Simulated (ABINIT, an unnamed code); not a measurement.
# GaS (P6_3/mmc): bands and cutoff in G0W0 with ABINIT

Wanted: a converged G0W0 gap of GaS (P6_3/mmc), or an estimate of the limit.

Method: PBE and many-body steps on it, plane waves, in ABINIT 10.8.3.

### 1. Set-up

It takes space group P6_3/mmc (No. 194, hexagonal). The conventional cell has a = 3.585 Å, b = 3.585 Å, c = 15.500 Å, α = 90.00°, β = 90.00°, γ = 120.00°. Ga has 3 S at 2.34 Å and 1 Ga at 2.48 Å nearest. Nearest to S lie 3 Ga at 2.34 Å. Farther neighbours and most contacts between anions are not listed.

The cell and positions come from the Crystallography Open Database and are kept as given unless a step says otherwise.

### 2. Empty states on the mesh, 3×3×1 mesh, 422 bands

This step: ABINIT 10.8.3; DFT, PBE, plane waves, norm-conserving pseudopotentials.

The sums over transitions need many empty states on a uniform mesh; this step solves for them.

run.abi reads:

```
acell 3*1.0 Angstrom
rprim 
  3.585000000019 -0.000000000004 0.000000000000
  -1.792500000006 3.104701072586 0.000000000000
  0.000000000000 0.000000000000 15.500000000000
ntypat 2
znucl 31 16
natom 8
typat 1 1 1 1 2 2 2 2
xred 
  0.333333333333 0.666666666667 0.170000000000
  0.666666666667 0.333333333333 0.670000000000
  0.333333333333 0.666666666667 0.330000000000
  0.666666666667 0.333333333333 0.830000000000
  0.333333333333 0.666666666667 0.600000000000
  0.666666666667 0.333333333333 0.100000000000
  0.333333333333 0.666666666667 0.900000000000
  0.666666666667 0.333333333333 0.400000000000
pp_dirpath "pseudos"
pseudos "Ga.upf, S.upf"
ecut 45
ngkpt 3 3 1
nshiftk 1
shiftk 0 0 0
kptopt 1
chksymbreak 0
iscf -2
irdden 1
istwfk *1
nband 422
nbdbuf 38
tolwfr 1e-09
nstep 60
prtvol 0
indata_prefix "in"
outdata_prefix "out"
tmpdata_prefix "tmp"
```

On the command line:

```console
$ OMP_NUM_THREADS=2 mpirun -n 3 abinit run.abi > log
```

Numbers of over 12 decimals in the logs are rounded to 6 here.

Output:

```text
.Version 10.8.3 of ABINIT. v10.8.2 released Aug 2026.

 Symmetries : space group P6_3/m m c (#194); Bravais hP (primitive hexag.)
[... echo of the input left out ...]
== DATASET  1 ==================================================================
-   mpi_nproc: 3, omp_nthreads: 2 (-1 if OMP is not activated)

--- !DatasetInfo
iteration_state: {dtset: 1, }
dimensions: {natom: 8, nkpt: 3, mband: 422, nsppol: 1, nspinor: 1, nspden: 1, mpw: 16842, }
cutoff_energies: {ecut:  45.0, pawecutdg:  -1.0, }
[...]
3.28519    3.29170    3.32116    3.33800    3.33800    3.35007    3.35007    3.36910
   3.36910    3.37271    3.40890    3.41967    3.43610    3.44331    3.45932    3.45956
   3.46105    3.47237    3.47584    3.48937    3.49735    3.51707
 prteigrs : prtvol=0 or 1, do not print more k-points.

== END DATASET(S) ==============================================================
================================================================================

 -outvars: echo values of variables after computation  --------
            nband         422
             nkpt           3
          spgroup         194
 [... the other variables as echoed above ...]

 Calculation completed.
```

Elapsed: 6.3 min, on 3 MPI ranks of Intel Xeon 6975P-C (Granite Rapids), shared host; peak memory 0.77 GiB.

Numbers from this step:

```yaml
gap: 1.644 eV
k_of_the_valence_top: 0, 0, 0
k_of_the_conduction_bottom: 0, 0, 0
least_direct_gap: 1.644 eV
k_points_computed: 3
lowest_point_of_the_top_converged_band_above_the_valence_top: 81.1659 eV
```

On this mesh the gap is 1.644 eV.

The density comes from a self-consistent run that is not shown.

### 3. Screening, 3×3×1 mesh, 95 bands, screening to 76.2 eV

The RPA dielectric matrix is built and inverted for each q.

This step: RPA screening on PBE, plane waves, norm-conserving pseudopotentials.

run.abi, as its differences from that of step 2:

```diff
@@ -26,10 +26,11 @@
 chksymbreak 0
-iscf -2
-irdden 1
 istwfk *1
-nband 422
-nbdbuf 38
-tolwfr 1e-09
-nstep 60
-prtvol 0
+occopt 1
+irdwfk 1
+optdriver 3
+nband 95
+ecuteps 2.8
+inclvkb 2
+awtr 1
+symchi 1
 indata_prefix "in"
```

On the command line:

```console
$ OMP_NUM_THREADS=1 mpirun -n 8 abinit run.abi > log
```

Output:

```text
.Version 10.8.3 of ABINIT. v10.8.2 released Aug 2026.

 Symmetries : space group P6_3/m m c (#194); Bravais hP (primitive hexag.)
[... echo of the input left out ...]
== DATASET  1 ==================================================================
-   mpi_nproc: 8, omp_nthreads: 1 (-1 if OMP is not activated)

--- !DatasetInfo
iteration_state: {dtset: 1, }
dimensions: {natom: 8, nkpt: 3, mband: 95, nsppol: 1, nspinor: 1, nspden: 1, mpw: 16842, }
cutoff_energies: {ecut:  45.0, pawecutdg:  -1.0, }
electrons: {nelect:   1.08000000E+02, charge:   0.00000000E+00, occopt:   1.00000000E+00, tsmear:   1.00000000E-02, }

 SCREENING: Calculation of the susceptibility and dielectric matrices

 Based on a program developped by R.W. Godby, V. Olevano, G. Onida, and L. Reining.
 Incorporated in ABINIT by V. Olevano, G.-M. Rignanese, and M. Torrent.
.Using double precision arithmetic ; gwpc =  8

[... cell and pseudopotentials left out ...]
--------------------------------------------------------------------------------

 ==== K-mesh for the wavefunctions ====
 Number of points in the irreducible wedge :     3
[... list of points left out ...]
 Together with 24 symmetry operations and time-reversal symmetry
 yields     9 points in the full Brillouin Zone.

 ==== Q-mesh for the screening function ====
 Number of points in the irreducible wedge :     3
[... list of points left out ...]
 Together with 24 symmetry operations and time-reversal symmetry
 yields     9 points in the full Brillouin Zone.

 setmesh: FFT mesh size selected  =    24x   24x  120
          total number of points  =        69120

 vcoul_init : cutoff-mode = AUXILIARY_FUNCTION
 q-points for optical limit:   1
     1)      0.000010    0.000020    0.000030

- screening: taking advantage of time-reversal symmetry
- Maximum band index for partially occupied states nbvw = 54
- Remaining bands to be divided among processors   nbcw = 41
- Number of bands treated by each node ~5

 Number of electrons calculated from density =  108.0000; Expected =  108.0000
 average of density, n =  0.092766
 r_s =    1.3704
 omega_plasma =   29.3798 [eV]

 calculating chi0 at frequencies [eV] :
  1    0.000000E+00    0.000000E+00
  2    0.000000E+00    2.937980E+01

--------------------------------------------------------------------------------
  q-point number  1        q = ( 0.000000, 0.000000, 0.000000) [r.l.u.]
--------------------------------------------------------------------------------
[... chi0 elements left out ...]
 For q-point:  0.000010 0.000020 0.000030
  dielectric constant =   9.5928
  dielectric constant without local fields =  11.0028

  Average fulfillment of the sum rule on Im[epsilon] for q-point    1 :     26.05  [%]
[... wings left out ...]
  q-point number  2        q = ( 0.333333, 0.000000, 0.000000) [r.l.u.]
--------------------------------------------------------------------------------
[... chi0 elements left out ...]
  Average fulfillment of the sum rule on Im[epsilon] for q-point    2 :     21.93  [%]

 [... 1 further q-points ...]
```

The job ended after 33 s (8 MPI ranks; peak memory 3.9 GiB; 4.3 min of CPU time).

This step gave:

* ε∞ with local fields, on this mesh, along the program's q direction: 9.593
* the same without local fields: 11.00
* plasma frequency: 29.38 eV
* plane waves in the screening matrix: 269

Local fields lower ε∞ by 13 %. On a Γ-centred mesh this coarse the value itself is usually too large, while a short band sum pulls it down.

### 4. 95 bands, 76.2 eV

The self-energy is evaluated for the states that the input lists, and the levels follow from it, in one-shot runs by the linearised quasiparticle equation.

This step: G0W0 on PBE, plane waves, norm-conserving pseudopotentials.

run.abi, as its differences from that of step 3:

```diff
@@ -29,8 +29,15 @@
 irdwfk 1
-optdriver 3
+optdriver 4
 nband 95
+gwcalctyp 0
+ecutsigx 45
+symsigma 1
+nkptgw 1
+kptgw 
+  0.0000000000 0.0000000000 0.0000000000
+bdgw 
+  52 56
 ecuteps 2.8
-inclvkb 2
-awtr 1
-symchi 1
+irdscr 1
+ppmodel 1
 indata_prefix "in"
```

Output:

```text
.Version 10.8.3 of ABINIT. v10.8.2 released Aug 2026.

 Symmetries : space group P6_3/m m c (#194); Bravais hP (primitive hexag.)
[... echo of the input left out ...]
== DATASET  1 ==================================================================
-   mpi_nproc: 8, omp_nthreads: 1 (-1 if OMP is not activated)

--- !DatasetInfo
iteration_state: {dtset: 1, }
dimensions: {natom: 8, nkpt: 3, mband: 95, nsppol: 1, nspinor: 1, nspden: 1, mpw: 16842, }
cutoff_energies: {ecut:  45.0, pawecutdg:  -1.0, }
electrons: {nelect:   1.08000000E+02, charge:   0.00000000E+00, occopt:   1.00000000E+00, tsmear:   1.00000000E-02, }

 SIGMA: Calculation of the GW corrections

 Based on a program developped by R.W. Godby, V. Olevano, G. Onida, and L. Reining.
 Incorporated in ABINIT by V. Olevano, G.-M. Rignanese, and M. Torrent.
.Using double precision arithmetic ; gwpc =  8

[... cell and pseudopotentials left out ...]
--------------------------------------------------------------------------------

 ==== K-mesh for the wavefunctions ====
 Number of points in the irreducible wedge :     3
[... list of points left out ...]
 Together with 24 symmetry operations and time-reversal symmetry
 yields     9 points in the full Brillouin Zone.

 ==== Q-mesh for screening function ====
 Number of points in the irreducible wedge :     3
[... list of points left out ...]
 Together with 24 symmetry operations and time-reversal symmetry
 yields     9 points in the full Brillouin Zone.

 vcoul_init : cutoff-mode = AUXILIARY_FUNCTION
 q-points for optical limit:   1
     1)      0.000010    0.000020    0.000030
 setmesh: FFT mesh size selected  =    36x   36x  180
          total number of points  =       233280

 Number of electrons calculated from density =  108.0000; Expected =  108.0000
 average of density, n =  0.092766
 r_s =    1.3704
 omega_plasma =   29.3798 [eV]

 === KS Band Gaps ===
  >>>> For spin  1
   Minimum direct gap =   1.6435 [eV], located at k-point      :   0.0000  0.0000  0.0000
   Fundamental gap    =   1.6435 [eV], Top of valence bands at :   0.0000  0.0000  0.0000
                                       Bottom of conduction at :   0.0000  0.0000  0.0000
 SIGMA fundamental parameters:
 PLASMON POLE MODEL  1
 number of plane-waves for SigmaX                16751
 number of plane-waves for SigmaC and W            269
 number of plane-waves for wavefunctions         16751
 number of bands                                    95
 number of independent spin polarizations            1
 number of spinorial components                      1
 number of k-points in IBZ                           3
 number of q-points in IBZ                           3
 number of symmetry operations                      24
 number of k-points in BZ                            9
 number of q-points in BZ                            9
 number of frequencies for dSigma/dE                 9
 frequency step for dSigma/dE [eV]                0.25
 number of omega for Sigma on real axis              0
 max omega for Sigma on real axis  [eV]           0.00
 zcut for avoiding poles [eV]                     0.10

 EPSILON^-1 parameters (SCR file):
 dimension of the eps^-1 matrix on file            269
 dimension of the eps^-1 matrix used               269
 number of plane-waves for wavefunctions         16751
 number of bands                                    95
 number of q-points in IBZ                           3
 number of frequencies                               2
 number of real frequencies                          1
 number of imag frequencies                          1

 matrix elements of self-energy operator (all in [eV])

 Perturbative Calculation

--- !SelfEnergy_ee
iteration_state: {dtset: 1, }
kpoint     : [   0.000,    0.000,    0.000, ]
spin       : 1
KS_gap     :    1.644
QP_gap     :    2.847
Delta_QP_KS:    1.203
data: !SigmaeeData |
     Band     E0 <VxcDFT>   SigX SigC(E0)      Z dSigC/dE  Sig(E)    E-E0       E
       52   3.102 -14.314 -17.624   3.332   0.780  -0.281 -14.297   0.017   3.119
       53   3.102 -14.314 -17.624   3.332   0.780  -0.281 -14.297   0.017   3.119
       54   4.527 -13.446 -15.736   2.421   0.789  -0.268 -13.343   0.103   4.630
       55   6.170 -12.608  -8.033  -2.953   0.806  -0.241 -11.301   1.307   7.477
       56   6.872 -12.992  -8.247  -2.942   0.802  -0.247 -11.546   1.446   8.317

== END DATASET(S) ==============================================================
================================================================================

 -outvars: echo values of variables after computation  --------
           etotal      0.0000000000E+00
            nband          95
             nkpt           3
          spgroup         194
 [... the other variables as echoed above ...]

 Calculation completed.
```

The job ended after 6.1 s (8 MPI ranks; peak memory 0.88 GiB).

This step gave:

| Property | Result |
| --- | --- |
| G0W0 gap on the points computed | 2.847 eV |
| starting gap on the mesh | 1.644 eV |
| k of the valence top | 0, 0, 0 |
| k of the conduction bottom | 0, 0, 0 |
| Z at the valence top | 0.789 |
| Z at the conduction bottom | 0.806 |
| least direct G0W0 gap on the computed points | 2.847 eV |

The gap on the mesh goes from 1.64 eV to 2.85 eV, a correction of +1.20 eV.

### 5. Screening, 3×3×1 mesh, 188 bands, screening to 141.5 eV

This step: RPA screening on PBE, plane waves, norm-conserving pseudopotentials.

run.abi, as its differences from that of step 4:

```diff
@@ -29,15 +29,8 @@
 irdwfk 1
-optdriver 4
-nband 95
-gwcalctyp 0
-ecutsigx 45
-symsigma 1
-nkptgw 1
-kptgw 
-  0.0000000000 0.0000000000 0.0000000000
-bdgw 
-  52 56
-ecuteps 2.8
-irdscr 1
-ppmodel 1
+optdriver 3
+nband 188
+ecuteps 5.2
+inclvkb 2
+awtr 1
+symchi 1
 indata_prefix "in"
```

Output:

```text
.Version 10.8.3 of ABINIT. v10.8.2 released Aug 2026.

 Symmetries : space group P6_3/m m c (#194); Bravais hP (primitive hexag.)
[... echo of the input left out ...]
== DATASET  1 ==================================================================
-   mpi_nproc: 8, omp_nthreads: 1 (-1 if OMP is not activated)

--- !DatasetInfo
iteration_state: {dtset: 1, }
dimensions: {natom: 8, nkpt: 3, mband: 188, nsppol: 1, nspinor: 1, nspden: 1, mpw: 16842, }
cutoff_energies: {ecut:  45.0, pawecutdg:  -1.0, }
electrons: {nelect:   1.08000000E+02, charge:   0.00000000E+00, occopt:   1.00000000E+00, tsmear:   1.00000000E-02, }

 SCREENING: Calculation of the susceptibility and dielectric matrices

 Based on a program developped by R.W. Godby, V. Olevano, G. Onida, and L. Reining.
 Incorporated in ABINIT by V. Olevano, G.-M. Rignanese, and M. Torrent.
.Using double precision arithmetic ; gwpc =  8

[... cell and pseudopotentials left out ...]
--------------------------------------------------------------------------------

 ==== K-mesh for the wavefunctions ====
 Number of points in the irreducible wedge :     3
[... list of points left out ...]
 Together with 24 symmetry operations and time-reversal symmetry
 yields     9 points in the full Brillouin Zone.

 ==== Q-mesh for the screening function ====
 Number of points in the irreducible wedge :     3
[... list of points left out ...]
 Together with 24 symmetry operations and time-reversal symmetry
 yields     9 points in the full Brillouin Zone.

 setmesh: FFT mesh size selected  =    24x   24x  120
          total number of points  =        69120

 vcoul_init : cutoff-mode = AUXILIARY_FUNCTION
 q-points for optical limit:   1
     1)      0.000010    0.000020    0.000030

- screening: taking advantage of time-reversal symmetry
- Maximum band index for partially occupied states nbvw = 54
- Remaining bands to be divided among processors   nbcw = 134
- Number of bands treated by each node ~16

 Number of electrons calculated from density =  108.0000; Expected =  108.0000
 average of density, n =  0.092766
 r_s =    1.3704
 omega_plasma =   29.3798 [eV]

 calculating chi0 at frequencies [eV] :
  1    0.000000E+00    0.000000E+00
  2    0.000000E+00    2.937980E+01

--------------------------------------------------------------------------------
  q-point number  1        q = ( 0.000000, 0.000000, 0.000000) [r.l.u.]
--------------------------------------------------------------------------------
[... chi0 elements left out ...]
 For q-point:  0.000010 0.000020 0.000030
  dielectric constant =   9.6096
  dielectric constant without local fields =  11.0389

  Average fulfillment of the sum rule on Im[epsilon] for q-point    1 :     35.18  [%]
[... wings left out ...]
  q-point number  2        q = ( 0.333333, 0.000000, 0.000000) [r.l.u.]
--------------------------------------------------------------------------------
[... chi0 elements left out ...]
  Average fulfillment of the sum rule on Im[epsilon] for q-point    2 :     33.05  [%]

 [... 1 further q-points ...]
```

Elapsed: 94 s, on 8 MPI ranks; peak memory 4.3 GiB.

This step gave:

| Property | Result |
| --- | --- |
| ε∞ with local fields, on this mesh, along the program's q direction | 9.610 |
| the same without local fields | 11.04 |
| plasma frequency | 29.38 eV |
| plane waves in the screening matrix | 691 |

(Continued in part 2 of 2.)

[Paths, hosts, dates, memory and timing lines, banners, echoed tables and standing remarks are left out of the program output.]

[Logs are printed without paths, hosts, clocks, repeated set-up lines and the standing remarks that a program may print on its own settings, such as how far it seeks lower states.]

[Runs of the session that timed out or met a known fault of the program may be left out.]

[Hosts, paths, dates, database ids (printed as entryN), source tags and the programs' standing remarks are cut or masked in the printed files.]

[G0W0 gaps are taken among the corrected bands and points alone; a level outside them can change the order at an edge.]

[Where the unnamed code stands beside ABINIT at settings called matched, ABINIT's density can come from a denser mesh and the files from another edition; pairs whose starting gaps differed by over 0.03 eV were left out, so agreement reads better than it is.]
